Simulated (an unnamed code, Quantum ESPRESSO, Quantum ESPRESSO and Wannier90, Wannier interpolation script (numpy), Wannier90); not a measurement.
**BaHg: spin Hall conductivity from Wannier functions**

Aim: the intrinsic spin Hall conductivity of BaHg and its change with filling.

Calculated with Quantum ESPRESSO and Wannier90; PBEsol, plane waves, spinors with spin–orbit coupling; Wannier interpolation.

### Step 1. The starting structure

The structure is cubic, space group Pm-3m (No. 221). The conventional cell has a = 4.179 Å, b = 4.179 Å, c = 4.179 Å, α = 90.00°, β = 90.00°, γ = 90.00°. Nearest to Ba lie 8 Hg at 3.62 Å. Nearest to Hg lie 8 Ba at 3.62 Å. Farther neighbours are not listed.

The cell is taken from the Materials Project. The cell comes from a database of computed structures and need not be a phase that has been made.

### Step 2. Self-consistent run

Without spin–orbit coupling the spin Hall conductivity of a non-magnetic crystal vanishes, so the run uses two-component states. It also sets the energy scale for the windows of the Wannier step.

Input file scf.in:

```
&control
  calculation = 'scf', prefix = 'w', outdir = './tmp', pseudo_dir = './pseudo'
/
&system
  ibrav = 0, nat = 2, ntyp = 2
  ecutwfc = 45
  occupations = 'smearing', smearing = 'fd', degauss = 0.003675
  nbnd = 55
  noncolin = .true., lspinorb = .true.
/
&electrons
  conv_thr = 1e-09, mixing_beta = 0.4, mixing_mode = 'TF', electron_maxstep = 100
/
CELL_PARAMETERS angstrom
 4.17876004 0.00000000 0.00000000
 0.00000000 4.17876004 0.00000000
 0.00000000 0.00000000 4.17876004
ATOMIC_SPECIES
 Ba 1.0 Ba.upf
 Hg 1.0 Hg.upf
ATOMIC_POSITIONS crystal
 Ba 0.00000000 0.00000000 0.00000000
 Hg 0.50000000 0.50000000 0.50000000
K_POINTS automatic
 5 5 5 0 0 0
```

The run is started by

```sh
$ OMP_NUM_THREADS=1 mpirun -n 2 pw.x -nk 2 -in scf.in > scf.out
```

The program printed:

```text
[excerpt: banner, timings and solver notes left out]
Program PWSCF v.7.5 starts
     bravais-lattice index     =            0
     lattice parameter (alat)  =       7.8967  a.u.
     unit-cell volume          =     492.4236 (a.u.)^3
     number of atoms/cell      =            2
     number of atomic types    =            2
     number of electrons       =        30.00
     number of Kohn-Sham states=           55
     kinetic-energy cutoff     =      45.0000  Ry
     charge density cutoff     =     180.0000  Ry
     scf convergence threshold =      1.0E-09
     mixing beta               =       0.4000
     number of iterations used =            8  TF        mixing
     Exchange-correlation= PBESOL
                           (   1   4  10   8   0   0   0)
     Non magnetic calculation with spin-orbit
     celldm(1)=   7.896712  celldm(2)=   0.000000  celldm(3)=   0.000000
     celldm(4)=   0.000000  celldm(5)=   0.000000  celldm(6)=   0.000000
     crystal axes: (cart. coord. in units of alat)
               a(1) = (   1.000000   0.000000   0.000000 )
               a(2) = (   0.000000   1.000000   0.000000 )
               a(3) = (   0.000000   0.000000   1.000000 )
     reciprocal axes: (cart. coord. in units 2 pi/alat)
               b(1) = (  1.000000  0.000000  0.000000 )
               b(2) = (  0.000000  1.000000  0.000000 )
               b(3) = (  0.000000  0.000000  1.000000 )
     PseudoPot. # 1 for Ba read from file:
     ./pseudo/Ba.upf
     Pseudo is Norm-conserving + core correction, Zval = 10.0
     Generated using ONCVPSP code by D. R. Hamann
     PseudoPot. # 2 for Hg read from file:
     ./pseudo/Hg.upf
     Pseudo is Norm-conserving + core correction, Zval = 20.0
     Generated using ONCVPSP code by D. R. Hamann
     atomic species   valence    mass     pseudopotential
     Ba               10.00     1.00000     Ba( 1.00)
     Hg               20.00     1.00000     Hg( 1.00)
     48 Sym. Ops., with inversion, found
   Cartesian axes
     site n.     atom                  positions (alat units)
         1        Ba     tau(   1) = (   0.0000000   0.0000000   0.0000000  )
         2        Hg     tau(   2) = (   0.5000000   0.5000000   0.5000000  )
     number of k points=    10  Fermi-Dirac smearing, width (Ry)=  0.0037
                       cart. coord. in units 2pi/alat
        k(    1) = (   0.0000000   0.0000000   0.0000000), wk =   0.0080000
        k(    2) = (   0.0000000   0.0000000   0.2000000), wk =   0.0480000
[... cut ...]
   -18.3400 -18.3400  -5.0294  -5.0294  -3.1267  -3.1267  -2.9013  -2.9013
     1.9670   1.9670   2.0291   2.0291   3.7462   3.7462   3.7692   3.7692
     3.8557   3.8557   5.6557   5.6557   9.2980   9.2980  10.4630  10.4630
    11.9799  11.9799  12.3054  12.3054  13.4169  13.4169  14.5741  14.5741
    15.8850  15.8850  17.6420  17.6420  17.9099  17.9099  19.1359  19.1359
    19.5307  19.5307  21.1111  21.1111  22.3680  22.3681  22.7979
          k = 0.2000 0.4000 0.4000 (  2508 PWs)   bands (ev):
  -105.0732-105.0732 -67.0769 -67.0769 -48.6763 -48.6763 -48.6762 -48.6762
   -18.3223 -18.3223  -5.0738  -5.0738  -3.1888  -3.1888  -2.9655  -2.9655
     1.9789   1.9789   2.0320   2.0320   3.7145   3.7145   3.7849   3.7849
     3.9022   3.9022   5.8531   5.8531   9.5555   9.5555  10.0185  10.0185
    11.9090  11.9090  12.4801  12.4801  13.8982  13.8982  14.0047  14.0047
    16.1749  16.1749  17.2448  17.2448  18.0971  18.0971  19.2110  19.2110
    19.5028  19.5028  21.5365  21.5365  22.6295  22.6295  22.8065
          k = 0.4000 0.4000 0.4000 (  2479 PWs)   bands (ev):
  -105.0709-105.0709 -67.0768 -67.0768 -48.6758 -48.6758 -48.6757 -48.6757
   -18.3047 -18.3047  -5.1179  -5.1179  -3.1551  -3.1551  -3.1548  -3.1548
     2.0443   2.0443   2.0753   2.0753   3.7462   3.7462   3.9246   3.9246
     3.9261   3.9261   6.4178   6.4178   8.8872   8.8872   9.3187   9.3187
    10.1822  10.1822  14.2213  14.2213  14.4678  14.4678  14.5260  14.5260
    17.3786  17.3786  17.5425  17.5425  18.4391  18.4391  19.0248  19.0248
    19.3656  19.3656  20.5910  20.5910  23.2982  23.2982  23.4596
     the Fermi energy is    10.0692 ev
!    total energy              =    -389.86194034 Ry
     estimated scf accuracy    <          2.9E-10 Ry
     smearing contrib. (-TS)   =      -0.00119800 Ry
     internal energy E=F+TS    =    -389.86074233 Ry
     The total energy is F=E-TS. E is the sum of the following terms:
     one-electron contribution =    -214.02542653 Ry
     hartree contribution      =     112.65256292 Ry
     xc contribution           =     -68.21605868 Ry
     ewald contribution        =    -220.27182004 Ry
     convergence has been achieved in  10 iterations
     XML data file, charge density, pseudopotentials, collected wavefunctions
     Called by init_run:
     Called by electrons:
     Called by c_bands:
     Called by *egterg:
     Called by h_psi:
                                        0.00s GPU  (     212 calls)
     General routines
     Parallel routines
=------------------------------------------------------------------------------=
   JOB DONE.
=------------------------------------------------------------------------------=
=------------------------------------------------------------------------------=
   JOB DONE.
=------------------------------------------------------------------------------=
```

The job ended after 27 s (2 MPI ranks of Arm Neoverse V1, shared host).

This step gave:

| Quantity | Value |
| --- | --- |
| Fermi energy | 10.07 eV |

The run, held to time reversal, converged; its Fermi energy lies at 10.07 eV on this program's zero.

### Step 3. States along a path

A path that lies mostly off the mesh serves as the test of the interpolation.

Input file bands.in:

```
&control
  calculation = 'bands', prefix = 'w', outdir = './tmp', pseudo_dir = './pseudo', verbosity = 'low'
/
&system
  ibrav = 0, nat = 2, ntyp = 2
  ecutwfc = 45
  occupations = 'smearing', smearing = 'fd', degauss = 0.003675
  nbnd = 55
  noncolin = .true., lspinorb = .true.
/
&electrons
  conv_thr = 1e-09, mixing_beta = 0.4, mixing_mode = 'TF', electron_maxstep = 100, diago_full_acc = .true.
/
CELL_PARAMETERS angstrom
 4.17876004 0.00000000 0.00000000
 0.00000000 4.17876004 0.00000000
 0.00000000 0.00000000 4.17876004
ATOMIC_SPECIES
 Ba 1.0 Ba.upf
 Hg 1.0 Hg.upf
ATOMIC_POSITIONS crystal
 Ba 0.00000000 0.00000000 0.00000000
 Hg 0.50000000 0.50000000 0.50000000
K_POINTS crystal_b
6
 0.00000000 0.00000000 0.00000000 10
 0.00000000 0.50000000 0.00000000 10
 0.50000000 0.50000000 0.00000000 10
 0.00000000 0.00000000 0.00000000 10
 0.50000000 0.50000000 0.50000000 10
 0.00000000 0.50000000 0.00000000 10
```

The run is started by

```sh
$ OMP_NUM_THREADS=1 mpirun -n 2 pw.x -nk 2 -in bands.in > bands.out
```

The program printed:

```text
[excerpt: banner, timings and solver notes left out]
[banner, memory and clock lines left out]
     bravais-lattice index     =            0
     lattice parameter (alat)  =       7.8967  a.u.
     unit-cell volume          =     492.4236 (a.u.)^3
     number of atoms/cell      =            2
     number of atomic types    =            2
     number of electrons       =        30.00
     number of Kohn-Sham states=           55
     kinetic-energy cutoff     =      45.0000  Ry
     charge density cutoff     =     180.0000  Ry
     Exchange-correlation= PBESOL
[...]
-105.0714-105.0714 -67.0764 -67.0764 -48.6756 -48.6756 -48.6755 -48.6755
   -18.3584 -18.3584  -5.0044  -5.0044  -3.1406  -3.1406  -2.7314  -2.7314
     1.9689   1.9689   2.0469   2.0469   3.7300   3.7300   3.8369   3.8369
     3.8520   3.8520   5.8312   5.8312   8.0062   8.0062  10.9873  10.9873
    11.3780  11.3780  11.7736  11.7736  14.7566  14.7566  15.8690  15.8690
    16.6611  16.6611  17.2115  17.2115  18.3326  18.3326  19.0951  19.0951
    19.3875  19.3875  19.6191  19.6191  19.8669  19.8669  22.7935
     XML data file, pseudopotentials, collected wavefunctions
                                        0.00s GPU  (    1096 calls)
                                        0.00s GPU  (    1096 calls)
```

Run time: 96 s. Hardware: 2 MPI ranks; 3.2 min of CPU time.

### Step 4. Non-self-consistent run

This interface needs every point of a uniform mesh, without symmetry, and many empty states for the outer window.

Input file nscf.in:

```
&control
  calculation = 'nscf', prefix = 'w', outdir = './tmp', pseudo_dir = './pseudo', verbosity = 'low'
/
&system
  ibrav = 0, nat = 2, ntyp = 2
  ecutwfc = 45
  occupations = 'smearing', smearing = 'fd', degauss = 0.003675
  nbnd = 90
  noncolin = .true., lspinorb = .true.
  nosym = .true., noinv = .true.
/
&electrons
  conv_thr = 1e-09, mixing_beta = 0.4, mixing_mode = 'TF', electron_maxstep = 100, diago_full_acc = .true.
/
CELL_PARAMETERS angstrom
 4.17876004 0.00000000 0.00000000
 0.00000000 4.17876004 0.00000000
 0.00000000 0.00000000 4.17876004
ATOMIC_SPECIES
 Ba 1.0 Ba.upf
 Hg 1.0 Hg.upf
ATOMIC_POSITIONS crystal
 Ba 0.00000000 0.00000000 0.00000000
 Hg 0.50000000 0.50000000 0.50000000
K_POINTS crystal
64
 0.0000000000 0.0000000000 0.0000000000 0.01562500
 0.0000000000 0.0000000000 0.2500000000 0.01562500
 0.0000000000 0.0000000000 0.5000000000 0.01562500
 ... (the rest of the uniform mesh)
```

The run is started by

```sh
$ OMP_NUM_THREADS=1 mpirun -n 2 pw.x -nk 2 -in nscf.in > nscf.out
```

The program printed:

```text
[excerpt: banner, timings and solver notes left out]
[banner, memory and clock lines left out]
     bravais-lattice index     =            0
     lattice parameter (alat)  =       7.8967  a.u.
     unit-cell volume          =     492.4236 (a.u.)^3
     number of atoms/cell      =            2
     number of atomic types    =            2
     number of electrons       =        30.00
     number of Kohn-Sham states=           90
     kinetic-energy cutoff     =      45.0000  Ry
     charge density cutoff     =     180.0000  Ry
[...]
22.6683  22.6683  24.8650  24.8650  25.2725  25.2725  25.7789  25.7789
    26.3615  26.3615  27.3383  27.3383  27.3887  27.3887  28.0868  28.0868
    29.9952  29.9952  30.0141  30.0141  31.8198  31.8198  31.9690  31.9690
    32.7395  32.7395  33.5010  33.5010  34.1152  34.1152  34.4040  34.4040
    35.3049  35.3049
     the Fermi energy is     9.9825 ev
     (compare with:    10.0692 eV, computed in scf)
     XML data file, pseudopotentials, collected wavefunctions
                                        0.00s GPU  (    1556 calls)
                                        0.00s GPU  (    1556 calls)
```

The job ended after 4.2 min (2 MPI ranks; 8.3 min of CPU time).

### Step 5. Overlaps, projections and spin matrices

Overlaps between neighbouring points give spreads and the position operator; the spin matrices serve the spin current.

Input file pw2wan.in:

```
&inputpp
  outdir = './tmp', prefix = 'w', seedname = 'w'
  write_mmn = .true., write_amn = .true., write_spn = .true., spn_formatted = .true.
/
```

The run is started by

```sh
$ OMP_NUM_THREADS=1 mpirun -n 2 pw2wannier90.x -in pw2wan.in > pw2wannier90.out
```

The program printed:

```text
[excerpt: banner, timings and solver notes left out]
[banner, memory and clock lines left out]
     Reading nscf_save data
     ./tmp/w.save/
     IMPORTANT: XC functional enforced from input :
     Exchange-correlation= PBESOL
                           (   1   4  10   8   0   0   0)
     Any further DFT definition will be discarded
     Please, verify this is what you really want
     Reading collected, re-writing distributed wavefunctions
      Spin CASE ( non-collinear )
  Wannier mode is: standalone
  -----------------
  *** Reading nnkp
  -----------------
[...]
0.000000    0.000000    0.000000  1  1  1    1.000000
[... cut ...]
  *** Compute  A projections
  Number of local k points =       64
  AMN calculated
  ---------------
  *** Compute  M
  ---------------
  Number of local k points =       64
  MMN calculated
  ------------------
  *** Compute  Spin
  ------------------
  Number of local k points =       64
  SPIN calculated
  *** Orbital terms are not computed
  *** SHC terms are not computed
  ----------------
  *** Write bands
  ----------------
  *** Plot info is not printed
  *** Parity info is not printed
  ------------
  *** Stop pp
  ------------
     Internal routines:
     Internal routines:
```

Run time: 46 s. Hardware: 2 MPI ranks.

### Step 6. Wannier90

The subspace is chosen for smoothness across the zone with the frozen states kept; with no localisation steps the functions are the projections of the trial orbitals on that subspace.

Input file w.win:

```
num_wann = 36
num_bands = 74
exclude_bands = 1-16
dis_win_max = 33.8
dis_froz_max = 13.07
dis_num_iter = 100
dis_conv_tol = 1e-7
dis_mix_ratio = 0.8
num_iter = 0
conv_tol = 1e-6
conv_window = 4
num_print_cycles = 50
guiding_centres = true
spinors = true
spn_formatted = true
write_u_matrices = true
begin projections
f=0.000000,0.000000,0.000000:s;p;d
f=0.500000,0.500000,0.500000:s;p;d
end projections
begin unit_cell_cart
ang
 4.17876004 0.00000000 0.00000000
 0.00000000 4.17876004 0.00000000
 0.00000000 0.00000000 4.17876004
end unit_cell_cart
begin atoms_frac
Ba 0.00000000 0.00000000 0.00000000
Hg 0.50000000 0.50000000 0.50000000
end atoms_frac
mp_grid = 4 4 4
begin kpoints
 0.0000000000 0.0000000000 0.0000000000
 0.0000000000 0.0000000000 0.2500000000
 0.0000000000 0.0000000000 0.5000000000
 ... (the rest of the uniform mesh)
end kpoints
```

The run is started by

```sh
$ OMP_NUM_THREADS=1 mpirun -n 2 wannier90.x w > wannier90.out
```

The program printed:

```text
[excerpt: banners, tables of k-points and intermediate centres left out]
                                    SYSTEM
                                    ------
                              Lattice Vectors (Ang)
                    a_1     4.178760   0.000000   0.000000
                    a_2     0.000000   4.178760   0.000000
                    a_3     0.000000   0.000000   4.178760
                   Unit Cell Volume:      72.96966  (Ang^3)
                        Reciprocal-Space Vectors (Ang^-1)
                    b_1     1.503600   0.000000   0.000000
                    b_2     0.000000   1.503600   0.000000
                    b_3     0.000000   0.000000   1.503600
 *----------------------------------------------------------------------------*
 |   Site       Fractional Coordinate          Cartesian Coordinate (Ang)     |
 +----------------------------------------------------------------------------+
 | ba   1   0.00000   0.00000   0.00000   |    0.00000   0.00000   0.00000    |
 | hg   1   0.50000   0.50000   0.50000   |    2.08938   2.08938   2.08938    |
 *----------------------------------------------------------------------------*
                                ------------
                                K-POINT GRID
[... cut ...]
  WF centre and spread   18  ( -0.000000, -0.000000, -0.000000 )     2.41251193
  WF centre and spread   19  (  2.089380,  2.089380,  2.089380 )     1.98741167
  WF centre and spread   20  (  2.089380,  2.089380,  2.089380 )     1.98741167
  WF centre and spread   21  (  2.089380,  2.089380,  2.089380 )     2.54015136
  WF centre and spread   22  (  2.089380,  2.089380,  2.089380 )     2.54015136
  WF centre and spread   23  (  2.089380,  2.089380,  2.089380 )     2.54015741
  WF centre and spread   24  (  2.089380,  2.089380,  2.089380 )     2.54015741
  WF centre and spread   25  (  2.089380,  2.089380,  2.089380 )     2.54015741
  WF centre and spread   26  (  2.089380,  2.089380,  2.089380 )     2.54015741
  WF centre and spread   27  (  2.089380,  2.089380,  2.089380 )     0.77295066
  WF centre and spread   28  (  2.089380,  2.089380,  2.089380 )     0.77295066
  WF centre and spread   29  (  2.089380,  2.089380,  2.089380 )     0.83448556
  WF centre and spread   30  (  2.089380,  2.089380,  2.089380 )     0.83448556
  WF centre and spread   31  (  2.089380,  2.089380,  2.089380 )     0.83448556
  WF centre and spread   32  (  2.089380,  2.089380,  2.089380 )     0.83448556
  WF centre and spread   33  (  2.089380,  2.089380,  2.089380 )     0.77295067
  WF centre and spread   34  (  2.089380,  2.089380,  2.089380 )     0.77295067
  WF centre and spread   35  (  2.089380,  2.089380,  2.089380 )     0.83448567
  WF centre and spread   36  (  2.089380,  2.089380,  2.089380 )     0.83448567
  Sum of centres and spreads ( 37.608840, 37.608840, 37.608840 )    89.24516792
         Spreads (Ang^2)       Omega I      =    52.236672899
        ================       Omega D      =     0.021488105
                               Omega OD     =    36.987006911
    Final Spread (Ang^2)       Omega Total  =    89.245167915
 Writing checkpoint file w.chk... done
 *---------------------------------------------------------------------------*
 |                               PLOTTING                                    |
 *---------------------------------------------------------------------------*
 *===========================================================================*
 *===========================================================================*
 All done: wannier90 exiting
```

Hardware: 2 MPI ranks.

Wannier90's subspace iteration was stopped at its cap, which is common practice; the check of the interpolation is the first test of the model.

Numbers from this step:

```
gauge-invariant spread : 52.24 Å²
diagonal spread        : 0.02149 Å²
off-diagonal spread    : 36.99 Å²
total spread           : 89.25 Å²
```

(Continued in part 2 of 2.)

[Logs and program files are shortened in this print: banners, set-up blocks, solver, clock and traceback lines can be left out without a mark of their own.]

[Logs are printed without paths, hosts, clocks, repeated set-up lines and the standing remarks that a program may print on its own settings, such as how far it seeks lower states.]

[Hosts, paths, dates, database ids (printed as entryN), source tags and the programs' standing remarks are cut or masked in the printed files.]

[Where a cell is said to come from a database of computed structures, the database is the Materials Project.]

[Lattice constants of own cells that a recipe calls measured were typed without a cited source.]
